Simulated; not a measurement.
# Collinear magnetic orders of CsFe2As2

Wanted: the moments of CsFe2As2 and the energy of each order that was tried.

Calculated with an electronic-structure code; PBEsol; plane-wave spin-polarised DFT, collinear, default PAW files, self-consistent single point.

In doubt: couplings from runs with rigid moments are approximate, which bears on exchange couplings and what follows from them.

**1. The starting structure**

The structure is tetragonal, space group I4/mmm (No. 139). The conventional cell has a = 3.672 Å, b = 3.672 Å, c = 16.013 Å, α = 90.00°, β = 90.00°, γ = 90.00°. Cs has 8 As at 3.60 Å and 4 Cs at 3.67 Å nearest. Nearest to Fe lie 4 As at 2.38 Å and 4 Fe at 2.60 Å. Nearest to As lie 4 Fe at 2.38 Å and 4 Cs at 3.60 Å. Farther neighbours are not listed.

Structure file:

```cif
data_structure
_symmetry_space_group_name_H-M 'I4/mmm'
_symmetry_Int_Tables_number 139
_cell_length_a 3.6717
_cell_length_b 3.6717
_cell_length_c 16.0129
_cell_angle_alpha 90.000
_cell_angle_beta 90.000
_cell_angle_gamma 90.000
_cell_volume 215.87
loop_
_atom_site_label
_atom_site_type_symbol
_atom_site_symmetry_multiplicity
_atom_site_Wyckoff_symbol
_atom_site_fract_x
_atom_site_fract_y
_atom_site_fract_z
_atom_site_occupancy
Cs1 Cs 2 a 0.00000 0.00000 0.00000 1
Fe1 Fe 4 d 0.00000 0.50000 0.25000 1
As1 As 4 e 0.50000 0.50000 0.15563 1
```

**2. Order 1, typed as ferro ++**

The first start has every moment pointing the same way.

File input.yaml:

```yaml
crystal:
  lattice:
    - [-1.8358357573, 1.8358357573, 8.0064421533]
    - [1.8358357573, -1.8358357573, 8.0064421533]
    - [1.8358357573, 1.8358357573, -8.0064421533]
  atoms:
    - { symbol: Cs, position: [0.0, 0.0, 0.0] }
    - { symbol: Fe, position: [0.75, 0.25, 0.5], spin: 2.8 }
    - { symbol: Fe, position: [0.25, 0.75, 0.5], spin: 2.8 }
    - { symbol: As, position: [0.65563212, 0.65563212, 0.0] }
    - { symbol: As, position: [0.34436788, 0.34436788, 0.0] }
magnetization:
  spin_polarized: true
kpoints:
  mp_grid: { grid: [14, 14, 14] }
hamiltonian:
  xc: pbesol
scf:
  occupations: { method: fermi_dirac, width: 0.1 }
  lower_state_search: "off"
checkpoint:
  write: ground.run
  compress: false
  write_wavefunctions: false
  write_every: 100000
```

Command:

```bash
$ dft run input.yaml --threads 4 --pin off --max-ram 8192MiB --backend cpu --events-out ev --progress --plain --runs-dir out
```

Numbers of over 12 decimals in the logs are rounded to 6 here.

What it wrote:

```text
basis.fft_grid_basis auto: the FFT boxes are laid along the combinations [[1, 0, 1], [0, 1, 1], [0, 0, 1]] of the cell's own vectors, 3.672, 3.672 and 8.417 Å long. The dense box has 25×25×60 points. Along the cell's own vectors, as sized, it would have 60×60×60, 5.76 times as many. Of the 16 symmetry operations that the crystal satisfies within crystal.symmetry.tolerance (time reversal apart; of a slab, those that k [...]
Engine: dft, aarch64-unknown-linux-gnu
Pseudopotentials: kind: paw
Pseudopotential: Cs, paw, valence charge 9, recommended cutoff 420 eV (normal), Cs.paw
Pseudopotential: Fe, paw, valence charge 16, recommended cutoff 420 eV (normal), Fe.paw
Pseudopotential: As, paw, valence charge 15, recommended cutoff 420 eV (normal), As.paw
Functional definition: PBEsol
  exchange = pbesol_x
  correlation = pbesol_c
Crystal: 5 atoms, lattice volume = 107.936 Å³
Basis set: ecut = 420 eV, 2127 PW (Γ), FFT grids on a1+a3, a2+a3, a3
Bands: 46, of which v1, the nominal top of the filled ones, is band 36 counted from 1 (35 counted from 0)
Symmetry: 16 space group operations
Space group: I4/mmm (ITA 139), of the structure as read, at distance tolerance 4.8e-5 Å
Magnetic group: BNS 139.531 (UNI 1191), of the structure as read, at distance tolerance 4.8e-5 Å
k-points: 244 of 2744
Non-local potential: Cs, projectors of the file, l = 0: 3, l = 1: 2, l = 2: 2, l = 3: 2
Non-local potential: Fe, projectors of the file, l = 0: 3, l = 1: 2, l = 2: 3, l = 3: 1
Non-local potential: As, projectors of the file, l = 0: 2, l = 1: 2, l = 2: 3, l = 3: 1
PAW form: soft (Blöchl's): semilocal exchange-correlation on the pseudo side does not see the compensation charge
PAW frozen core: Cs, regenerated for the run's functional, and the local potential with it (the file was generated under x = pbe(κ = 0.804, μ = 0.219515), c = pbe(β = 0.066725))
PAW frozen core: Fe, regenerated for the run's functional, and the local potential with it (the file was generated under x = pbe(κ = 0.804, μ = 0.219515), c = pbe(β = 0.066725))
PAW frozen core: As, regenerated for the run's functional, and the local potential with it (the file was generated under x = pbe(κ = 0.804, μ = 0.219515), c = pbe(β = 0.066725))
PAW one-centre angular grid: Cs, 194 points (default); XC on 64 Gauss nodes
PAW one-centre angular grid: Fe, 590 points (default); XC on 64 Gauss nodes
PAW one-centre angular grid: As, 590 points (default); XC on 64 Gauss nodes
Initial density: superposition of atomic densities (chi_scale 0.1, normalization cell, long waves kept (reshape's long-wave potential 0.15 eV rms))
Starting moments: Σ|m| = 5.6 μB on 2 of 5 sites
Initial wavefunctions: pseudopotential atomic-orbital guess
Functional: x = pbesol(κ = 0.804, μ = 0.123457), c = pbesol(β = 0.046)
SCF iter   1: F=—  HF=-24111.715868 eV  |F-HF|=—  |Δ(HF+E_count)|=         —  Δρ=7.02e-2 (↑3.24e-2 ↓7.02e-2)  dr2=6.47e0  dr2_m=2.03e0  M=3.062 μB ∫|m|=3.941 μB  β_m=0.30  ethr=3.10e-3  ⟨swp⟩=7.4  Hψ=87257  notcnv=0  defer=25
preconditioner: auto → Kerker (q_TF=auto, 2.544 Å⁻¹)  [metal: Δε(μ)=0.003 eV  Ē_g=8.076 eV  σ=0.100 eV  W_gap=0.01  n_scr=34 (ndim 8)  ℏωp=20.5 eV  f_vac=0.002  D(μ)=5.26/eV (n_scr^D=50)]
spin=Collinear: Kerker preconditioning applied to the charge; magnetization (m = ρ↑ − ρ↓) channel mixes plain (no charge-response kernel on spin).
SCF iter   2: F=—  HF=-24111.337237 eV  |F-HF|=—  |Δ(HF+E_count)|=   3.79e-1  Δρ=4.90e-2 (↑4.90e-2 ↓1.85e-2)  dr2=3.37e0  dr2_m=7.03e-1  M=3.529 μB ∫|m|=4.164 μB  β_m=0.30  ethr=3.10e-3  ⟨swp⟩=2.8  Hψ=36806  notcnv=0  defer=601
SCF iter   3: F=—  HF=-24111.194256 eV  |F-HF|=—  |Δ(HF+E_count)|=   1.43e-1  Δρ=2.99e-2 (↑2.99e-2 ↓2.95e-2)  dr2=1.30e0  dr2_m=7.16e-1  M=3.072 μB ∫|m|=3.879 μB  β_m=0.30  ethr=3.10e-3  ⟨swp⟩=2.0  Hψ=28197  notcnv=0  defer=588
SCF iter   4: F=—  HF=-24110.879318 eV  |F-HF|=—  |Δ(HF+E_count)|=   3.15e-1  Δρ=2.02e-2 (↑2.02e-2 ↓1.82e-2)  dr2=2.50e-1  dr2_m=3.50e-1  M=3.097 μB ∫|m|=3.856 μB  β_m=0.30  ethr=1.83e-3  ⟨swp⟩=3.1  Hψ=39823  notcnv=0  defer=531
SCF iter   5: F=—  HF=-24110.908646 eV  |F-HF|=—  |Δ(HF+E_count)|=   2.93e-2  Δρ=1.84e-2 (↑1.84e-2 ↓1.73e-2)  dr2=1.60e-1  dr2_m=3.07e-1  M=2.924 μB ∫|m|=3.723 μB  β_m=0.30  ethr=3.52e-4  ⟨swp⟩=1.2  Hψ=22707  notcnv=0  defer=529
SCF iter   6: F=—  HF=-24110.924610 eV  |F-HF|=—  |Δ(HF+E_count)|=   1.60e-2  Δρ=1.80e-2 (↑1.80e-2 ↓1.70e-2)  dr2=1.64e-2  dr2_m=3.02e-1  M=2.722 μB ∫|m|=3.569 μB  β_m=0.30  ethr=2.25e-4  ⟨swp⟩=2.2  Hψ=40017  notcnv=0  defer=529
SCF iter   7: F=—  HF=-24110.951414 eV  |F-HF|=—  |Δ(HF+E_count)|=   2.68e-2  Δρ=1.78e-2 (↑1.50e-2 ↓1.78e-2)  dr2=1.97e-2  dr2_m=2.64e-1  M=2.560 μB ∫|m|=3.440 μB  β_m=0.30  ethr=2.31e-5  ⟨swp⟩=2.0  Hψ=31895  notcnv=0  defer=534
SCF iter   8: F=—  HF=-24110.973891 eV  |F-HF|=—  |Δ(HF+E_count)|=   2.25e-2  Δρ=1.41e-2 (↑1.41e-2 ↓1.35e-2)  dr2=1.76e-3  dr2_m=1.89e-1  M=2.490 μB ∫|m|=3.357 μB  β_m=0.30  ethr=2.31e-5  ⟨swp⟩=2.0  Hψ=34842  notcnv=0  defer=533
SCF iter   9: F=—  HF=-24110.986352 eV  |F-HF|=—  |Δ(HF+E_count)|=   1.25e-2  Δρ=1.28e-2 (↑1.16e-2 ↓1.28e-2)  dr2=6.54e-3  dr2_m=1.47e-1  M=2.405 μB ∫|m|=3.271 μB  β_m=0.30  ethr=2.49e-6  ⟨swp⟩=3.0  Hψ=39824  notcnv=0  defer=536
SCF iter  10: F=—  HF=-24110.999209 eV  |F-HF|=—  |Δ(HF+E_count)|=   1.29e-2  Δρ=1.07e-2 (↑1.01e-2 ↓1.07e-2)  dr2=2.83e-3  dr2_m=1.07e-1  M=2.351 μB ∫|m|=3.204 μB  β_m=0.30  ethr=2.49e-6  ⟨swp⟩=2.1  Hψ=29918  notcnv=0  defer=534
[...]
spin-set hold released at iteration 12 (site moments contracting): the magnetisation degrees of freedom join the quasi-Newton model from the next iteration; the mixer history was flushed
[...]
SCF iter  20: F=—  HF=-24111.034598 eV  |F-HF|=—  |Δ(HF+E_count)|=   4.08e-6  Δρ=3.46e-5 (↑2.62e-5 ↓3.46e-5)  dr2=4.02e-6  dr2_m=7.90e-8  M=1.997 μB ∫|m|=2.696 μB  β_m=0.91  ethr=7.08e-9  ⟨swp⟩=2.5  Hψ=39185  notcnv=0  defer=566
SCF iter  21: F=—  HF=-24111.034598 eV  |F-HF|=—  |Δ(HF+E_count)|=   4.15e-8  Δρ=2.63e-5 (↑2.11e-5 ↓2.63e-5)  dr2=2.64e-6  dr2_m=1.63e-8  M=1.997 μB ∫|m|=2.696 μB  β_m=0.76  ethr=5.66e-9  ⟨swp⟩=1.3  Hψ=24582  notcnv=0  defer=567
SCF iter  22: F=—  HF=-24111.034598 eV  |F-HF|=—  |Δ(HF+E_count)|=   2.64e-7  Δρ=6.36e-6 (↑3.95e-6 ↓6.36e-6)  dr2=1.36e-7  dr2_m=2.88e-9  M=1.996 μB ∫|m|=2.696 μB  β_m=0.69  ethr=3.71e-9  ⟨swp⟩=2.5  Hψ=30548  notcnv=0  defer=567
iter 23 met the thresholds in force, and the SCF goes on: an eigenvalue changes by 1.24 meV, over its tolerance of 0.50 meV (output.eigenvalues, Limitations)
SCF iter  23: F=-24111.034598 eV  HF=-24111.034598 eV  |F-HF|=6.13e-8  |Δ(HF+E_count)|=   1.59e-8  Δρ=4.88e-6 (↑2.85e-6 ↓4.88e-6)  dr2=7.13e-8  dr2_m=1.51e-9  M=1.996 μB ∫|m|=2.696 μB  β_m=0.85  ethr=1.41e-10  ⟨swp⟩=2.6  Hψ=43204  notcnv=0
iter 24 met the thresholds in force, and the SCF goes on: an eigenvalue changes by 1.17 meV, over its tolerance of 0.50 meV (output.eigenvalues, Limitations)
SCF iter  24: F=-24111.034598 eV  HF=-24111.034598 eV  |F-HF|=5.29e-8  |Δ(HF+E_count)|=  7.64e-11  Δρ=3.61e-6 (↑2.95e-6 ↓3.61e-6)  dr2=5.41e-8  dr2_m=2.17e-10  M=1.996 μB ∫|m|=2.696 μB  β_m=1.00  ethr=1.00e-10  ⟨swp⟩=1.0  Hψ=50403  notcnv=0
Mixer restart at iter 24: flushing history
SCF iter  25: F=-24111.034591 eV  HF=-24111.034598 eV  |F-HF|=7.11e-6  |Δ(HF+E_count)|=   5.51e-7  Δρ=4.41e-5 (↑2.54e-5 ↓4.41e-5)  dr2=7.32e-6  dr2_m=1.01e-7  M=1.996 μB ∫|m|=2.696 μB  β_m=1.00  ethr=7.62e-11  ⟨swp⟩=2.9  Hψ=41944  notcnv=0  defer=577  κ⁻¹=1.0e0(r=1)
SCF iter  26: F=-24111.034598 eV  HF=-24111.034598 eV  |F-HF|=2.16e-9  |Δ(HF+E_count)|=   5.55e-7  Δρ=7.90e-7 (↑7.90e-7 ↓7.23e-7)  dr2=2.58e-9  dr2_m=1.12e-11  M=1.996 μB ∫|m|=2.696 μB  ethr=7.62e-11  ⟨swp⟩=1.0  Hψ=65839  notcnv=0
SCF 1 converged in 26 iterations: F = -24111.034598 eV  dr2 = 2.58e-9
  greatest PAW one-centre occupation: 1.001 electrons in one spin orbital (limit 2), on the Fe atom at site 2 (counted from 0), in its partial waves of l = 1
SCF converged after 26 iterations
an eigenvalue changed by more than its tolerance at an iteration that met the thresholds in force, so the SCF went on 2 times, its first undamped step at iteration 24: the last check found none over its tolerance
Magnetization: 1.9964 μB (36.4982 up, 34.5018 down)
Absolute magnetization: 2.6926 μB (∫|ρ↑−ρ↓|, with the PAW one-centre terms)
Spin contamination: 0.0993 ħ² per cell (⟨S²⟩ above its minimum at these occupations)
Per-site moments (μB) at R_I (Å): [(-0.013684, 1.484498), (1.134661, 0.980824), (1.134661, 0.980824), (-0.077100, 0.980824), (-0.077100, 0.980824)]
Free energy (F): -24111.034598 eV
Harris-Foulkes:  -24111.034598 eV  (|F-HF|=2.16e-9)
Internal energy: -24110.910927 eV  (E = F + TS)
E sigma→0 (E₀):  -24110.972762 eV
Entropy (-TS):   -0.123671 eV (-24.734 meV/atom)
Fermi energy:    10.956691 eV
--- Per-component energies (eV) ---
  E_band       = -1109.081146
  E_kinetic    = 1056.320479
  E_local      = -14350.288986  (includes V_loc(G=0)·N_el)
  E_nonlocal   = -866.401837
  E_hartree    = 6898.198082
  E_xc         = -565.906141
  E_vxc        = -589.760933  (∫ρ·V_xc dr)
  E_paw        = -11239.552241  (= ΣΔE_a)
  E_vpaw       = -155.347491  (= ΣTr[D̂ρ^β])
  E_aug_tail   = 0.001651  (compensation charges beyond the density's cutoff)
  E_ewald      = -5045.717355
  E_core_change = 2.435421  (= ΣΔE_core)
  E_smearing   = -0.123671  (= −TS)
  E_closure    = 0.000000  (closes the sum)
  Σ components = -24111.034598   (vs F -24111.034598, Δ=0.00e0)
```

Wall time 71 s (4 threads of Arm Neoverse V2, shared host); peak memory 1.6 GiB.

Site moment by atom:

```csv
atom,site moment (μB)
Cs1,-0.01
Fe2,1.13
Fe3,1.13
As4,-0.08
As5,-0.08
```

The run ends ferromagnetic, with moments up to 1.13 μB.

**3. Run 2 (antiferro +−)**

Opposed moments come next; the k mesh has the same density, so that energies compare.

Edit input.yaml of step 2 so:

```diff
@@ -8,3 +8,3 @@
     - { symbol: Fe, position: [0.75, 0.25, 0.5], spin: 2.8 }
-    - { symbol: Fe, position: [0.25, 0.75, 0.5], spin: 2.8 }
+    - { symbol: Fe, position: [0.25, 0.75, 0.5], spin: -2.8 }
     - { symbol: As, position: [0.65563212, 0.65563212, 0.0] }
```

What it wrote:

```text
[...]
Crystal: 5 atoms, lattice volume = 107.936 Å³
Basis set: ecut = 420 eV, 2127 PW (Γ), FFT grids on a1+a3, a2+a3, a3
Bands: 46, of which v1, the nominal top of the filled ones, is band 36 counted from 1 (35 counted from 0)
Symmetry: 8 space group operations
[...]
k-points: 244 of 2744 (time reversal used)
[...]
Starting moments: Σ|m| = 5.6 μB on 2 of 5 sites
Starting magnetic order: antiferromagnet; an inversion exchanges its spin sublattices: spin-degenerate at every k-point
[...]
SCF iter   1: F=—  HF=-24111.972344 eV  |F-HF|=—  |Δ(HF+E_count)|=         —  Δρ=4.94e-2 (↑4.94e-2 ↓4.94e-2)  dr2=7.08e0  dr2_m=1.41e0  M=0.000 μB ∫|m|=4.052 μB  β_m=0.30  ethr=3.10e-3  ⟨swp⟩=7.1  Hψ=87215  notcnv=0  defer=161
[...]
SCF iter  29: F=-24110.960990 eV  HF=-24110.960990 eV  |F-HF|=3.46e-8  |Δ(HF+E_count)|=   1.52e-8  Δρ=3.32e-6 (↑2.76e-6 ↓3.32e-6)  dr2=3.47e-8  dr2_m=7.23e-10  M=0.003 μB ∫|m|=3.560 μB  ethr=1.41e-10  ⟨swp⟩=1.0  Hψ=55047  notcnv=0
SCF 1 converged in 29 iterations: F = -24110.960990 eV  dr2 = 3.47e-8
[...]
SCF converged after 29 iterations
Magnetization: 0.0030 μB (35.5015 up, 35.4985 down)
Absolute magnetization: 3.5641 μB (∫|ρ↑−ρ↓|, with the PAW one-centre terms)
[...]
Per-site moments (μB) at R_I (Å): [(-1.0437601449639067e-5, 1.484498), (1.583641, 0.980824), (-1.580448, 0.980824), (-5.4723282859188286e-5, 0.980824), (-5.472328285870519e-5, 0.980824)]
Free energy (F): -24110.960990 eV
[...]
Internal energy: -24110.776087 eV  (E = F + TS)
E sigma→0 (E₀):  -24110.868539 eV
Entropy (-TS):   -0.184902 eV (-36.980 meV/atom)
Fermi energy:    10.879965 eV
[...]
```

Wall time 2 min (4 threads); peak memory 1.7 GiB; 7.9 min of CPU time.

Site moment by atom:

```csv
atom,site moment (μB)
Cs1,0.00
Fe2,1.58
Fe3,-1.58
As4,0.00
As5,0.00
```

The run ends antiferromagnetic, with moments up to 1.58 μB, 14.7 meV an atom above the first run in free energy.

**4. Start 3: antiferro q=(0,0,1/2) +−+−**

Wavevectors q are in fractions of the reciprocal vectors of the first cell as typed.

This order needs a doubled cell of 10 atoms.

input.yaml, the sections that differ from step 3:

```yaml
crystal:
  lattice:
    - [-1.8358357573, 1.8358357573, 8.0064421533]
    - [1.8358357573, -1.8358357573, 8.0064421533]
    - [3.6716715146, 3.6716715146, -16.0128843066]
  atoms:
    - { symbol: Cs, position: [0.0, 0.0, 0.0] }
    - { symbol: Cs, position: [0.0, 0.0, 0.5] }
    - { symbol: Fe, position: [0.75, 0.25, 0.25], spin: 2.8 }
    - { symbol: Fe, position: [0.75, 0.25, 0.75], spin: -2.8 }
    - { symbol: Fe, position: [0.25, 0.75, 0.25], spin: 2.8 }
    - { symbol: Fe, position: [0.25, 0.75, 0.75], spin: -2.8 }
    - { symbol: As, position: [0.65563212, 0.65563212, 0.0] }
    - { symbol: As, position: [0.65563212, 0.65563212, 0.5] }
    - { symbol: As, position: [0.34436788, 0.34436788, 0.0] }
    - { symbol: As, position: [0.34436788, 0.34436788, 0.5] }
kpoints:
  mp_grid: { grid: [14, 14, 7] }
# magnetization, hamiltonian, scf, checkpoint: as in step 3
```

What it wrote:

```text
[...]
Crystal: 10 atoms, lattice volume = 215.872 Å³
Basis set: ecut = 420 eV, 4239 PW (Γ), FFT grids on a1+a2+a3, a2, −a1+a2
Bands: 92, of which v1, the nominal top of the filled ones, is band 71 counted from 1 (70 counted from 0)
[... 1 set-up line left out ...]
[...]
k-points: 228 of 1372
[...]
Starting moments: Σ|m| = 11.2 μB on 4 of 10 sites
[...]
Free energy (F): -48221.983902 eV
[...]
Internal energy: -48221.680680 eV  (E = F + TS)
E sigma→0 (E₀):  -48221.832291 eV
Entropy (-TS):   -0.303222 eV (-30.322 meV/atom)
Fermi energy:    10.785527 eV
[...]
[key lines of the parts left out:]
SCF converged after 25 iterations
Magnetization: 0.0000 μB (71.0000 up, 71.0000 down)
```

Elapsed: 2.7 min, on 4 threads; peak memory 4.4 GiB.

Site moment by atom:

```csv
atom,site moment (μB)
Cs1,0.00
Cs2,0.00
Fe3,1.32
Fe4,-1.32
Fe5,1.32
Fe6,-1.32
As7,0.00
As8,0.00
As9,0.00
As10,0.00
```

The run ends antiferromagnetic, with moments up to 1.32 μB, 8.53 meV an atom above the first run in free energy.

**5. Order 4, typed as antiferro q=(0,1/2,0) +−+−**

The density is converged from the given moments; the state reached depends on that start.

This order needs a doubled cell of 10 atoms.

This run holds the same structure in another cell (b 8.417 → 16.834 Å, c 16.834 → 8.417 Å).

input.yaml, the sections that differ from step 4:

```yaml
crystal:
  lattice:
    - [-1.8358357573, 1.8358357573, 8.0064421533]
    - [3.6716715146, -3.6716715146, 16.0128843066]
    - [1.8358357573, 1.8358357573, -8.0064421533]
  atoms:
    - { symbol: Cs, position: [0.0, 0.0, 0.0] }
    - { symbol: Cs, position: [0.0, 0.5, 0.0] }
    - { symbol: Fe, position: [0.75, 0.125, 0.5], spin: 2.8 }
    - { symbol: Fe, position: [0.75, 0.625, 0.5], spin: -2.8 }
    - { symbol: Fe, position: [0.25, 0.375, 0.5], spin: 2.8 }
    - { symbol: Fe, position: [0.25, 0.875, 0.5], spin: -2.8 }
    - { symbol: As, position: [0.65563212, 0.32781606, 0.0] }
    - { symbol: As, position: [0.65563212, 0.82781606, 0.0] }
    - { symbol: As, position: [0.34436788, 0.17218394, 0.0] }
    - { symbol: As, position: [0.34436788, 0.67218394, 0.0] }
kpoints:
  mp_grid: { grid: [14, 7, 14] }
# magnetization, hamiltonian, scf, checkpoint: as in step 4
```

What it wrote:

```text
[...]
Crystal: 10 atoms, lattice volume = 215.872 Å³
Basis set: ecut = 420 eV, 4233 PW (Γ), FFT grids on a1+a3, a2+2a3, a3
Bands: 92, of which v1, the nominal top of the filled ones, is band 71 counted from 1 (70 counted from 0)
Symmetry: 4 space group operations
[...]
k-points: 372 of 1372
[...]
Starting moments: Σ|m| = 11.2 μB on 4 of 10 sites
[...]
Free energy (F): -48222.107768 eV
[...]
Internal energy: -48221.900103 eV  (E = F + TS)
E sigma→0 (E₀):  -48222.003935 eV
Entropy (-TS):   -0.207665 eV (-20.766 meV/atom)
Fermi energy:    10.869890 eV
[...]
[key lines of the parts left out:]
SCF converged after 24 iterations
Magnetization: 0.0000 μB (71.0000 up, 71.0000 down)
```

The job ended after 3.3 min (4 threads; peak memory 6.2 GiB; 13 min of CPU time).

The run ends antiferromagnetic, with moments up to 1.58 μB, 3.86 meV an atom below the first run in free energy.

**6. The states side by side**

Lowest of the starts tried; no proof of the ground state. Ranking, by row:

```csv
typed order,final state,order kept,energy over the lowest (meV an atom),energy (meV a magnetic atom),largest moment (μB),net moment (μB a cell),atoms
"antiferro q=(0,1/2,0) +-+-",antiferromagnetic,yes,0,0,1.579,0,10
ferro ++,ferromagnetic,yes,3.857,9.643,1.135,1.996,5
"antiferro q=(0,0,1/2) +-+-",antiferromagnetic,yes,12.39,30.97,1.318,0,10
antiferro +-,antiferromagnetic,yes,18.58,46.45,1.584,0.003,5
```

**7. Do the couplings give these energies?**

Couplings from a run on the lowest state (rigid moments), for some of the shells:

```csv
pair,distance (Å),mean J (meV),range within the shell (meV)
Fe–Fe,2.60,0.815,21
Fe–Fe,3.67,-0.608,1.5
Fe–Fe,5.19,0.210,0
Fe–Fe,5.81,0.667,1.1
Fe–Fe,7.34,0.365,0.29
Fe–Fe,7.79,-0.0108,0.085
Fe–Fe,8.01,-0.0138,0.025
Fe–Fe,8.21,-0.283,0.29
```

With E = −Σ J e·e over ordered pairs, summed pair by pair out to 10.70 Å, the orders cost (meV a magnetic atom):

```csv
typed order,self-consistent,from the couplings
"antiferro q=(0,1/2,0) +-+-",0.0,0.0
ferro ++,9.6,38.4
"antiferro q=(0,0,1/2) +-+-",31.0,38.3
antiferro +-,46.4,56.6
```

**8. What came out**

| Item | Value |
| --- | --- |
| lowest state found | antiferromagnetic (typed antiferro q=(0,1/2,0) +−+−) |
| largest site moment in that state | 1.58 μB |
| net moment a cell in that state | 0 μB |
| next state | ferromagnetic, 9.64 meV a magnetic atom higher |

Of the runs that finished, the antiferromagnetic state from the start «antiferro q=(0,1/2,0) +−+−» lies lowest, with moments up to 1.58 μB, 9.6 meV a magnetic atom below the next, a ferromagnetic state. The couplings rank the orders otherwise than the self-consistent runs; why was not tested. These are free energies at a smearing of 0.1 eV.

Caveats: Only free energies at a smearing of 0.1 eV are compared; with states at the Fermi level the differences shift at zero width. Only the starts of this study were tried, which is no proof of the ground state: further patterns and wavevectors are not in the ranking. The cell is a computed entry of a database, at its computed volume; whether it is the phase that this substance takes at low temperature was not checked, so the results belong to this structure alone. The program's own search for lower states was off in the run that this rests on.

[Logs and program files are shortened in this print: banners, set-up blocks, solver, clock and traceback lines can be left out without a mark of their own.]

[Logs are printed without paths, hosts, clocks, repeated set-up lines and the standing remarks that a program may print on its own settings, such as how far it seeks lower states.]

[Hosts, paths, dates, database ids (printed as entryN), source tags and the programs' standing remarks are cut or masked in the printed files.]

[Where a cell is said to come from a database of computed structures, the database is the Materials Project.]
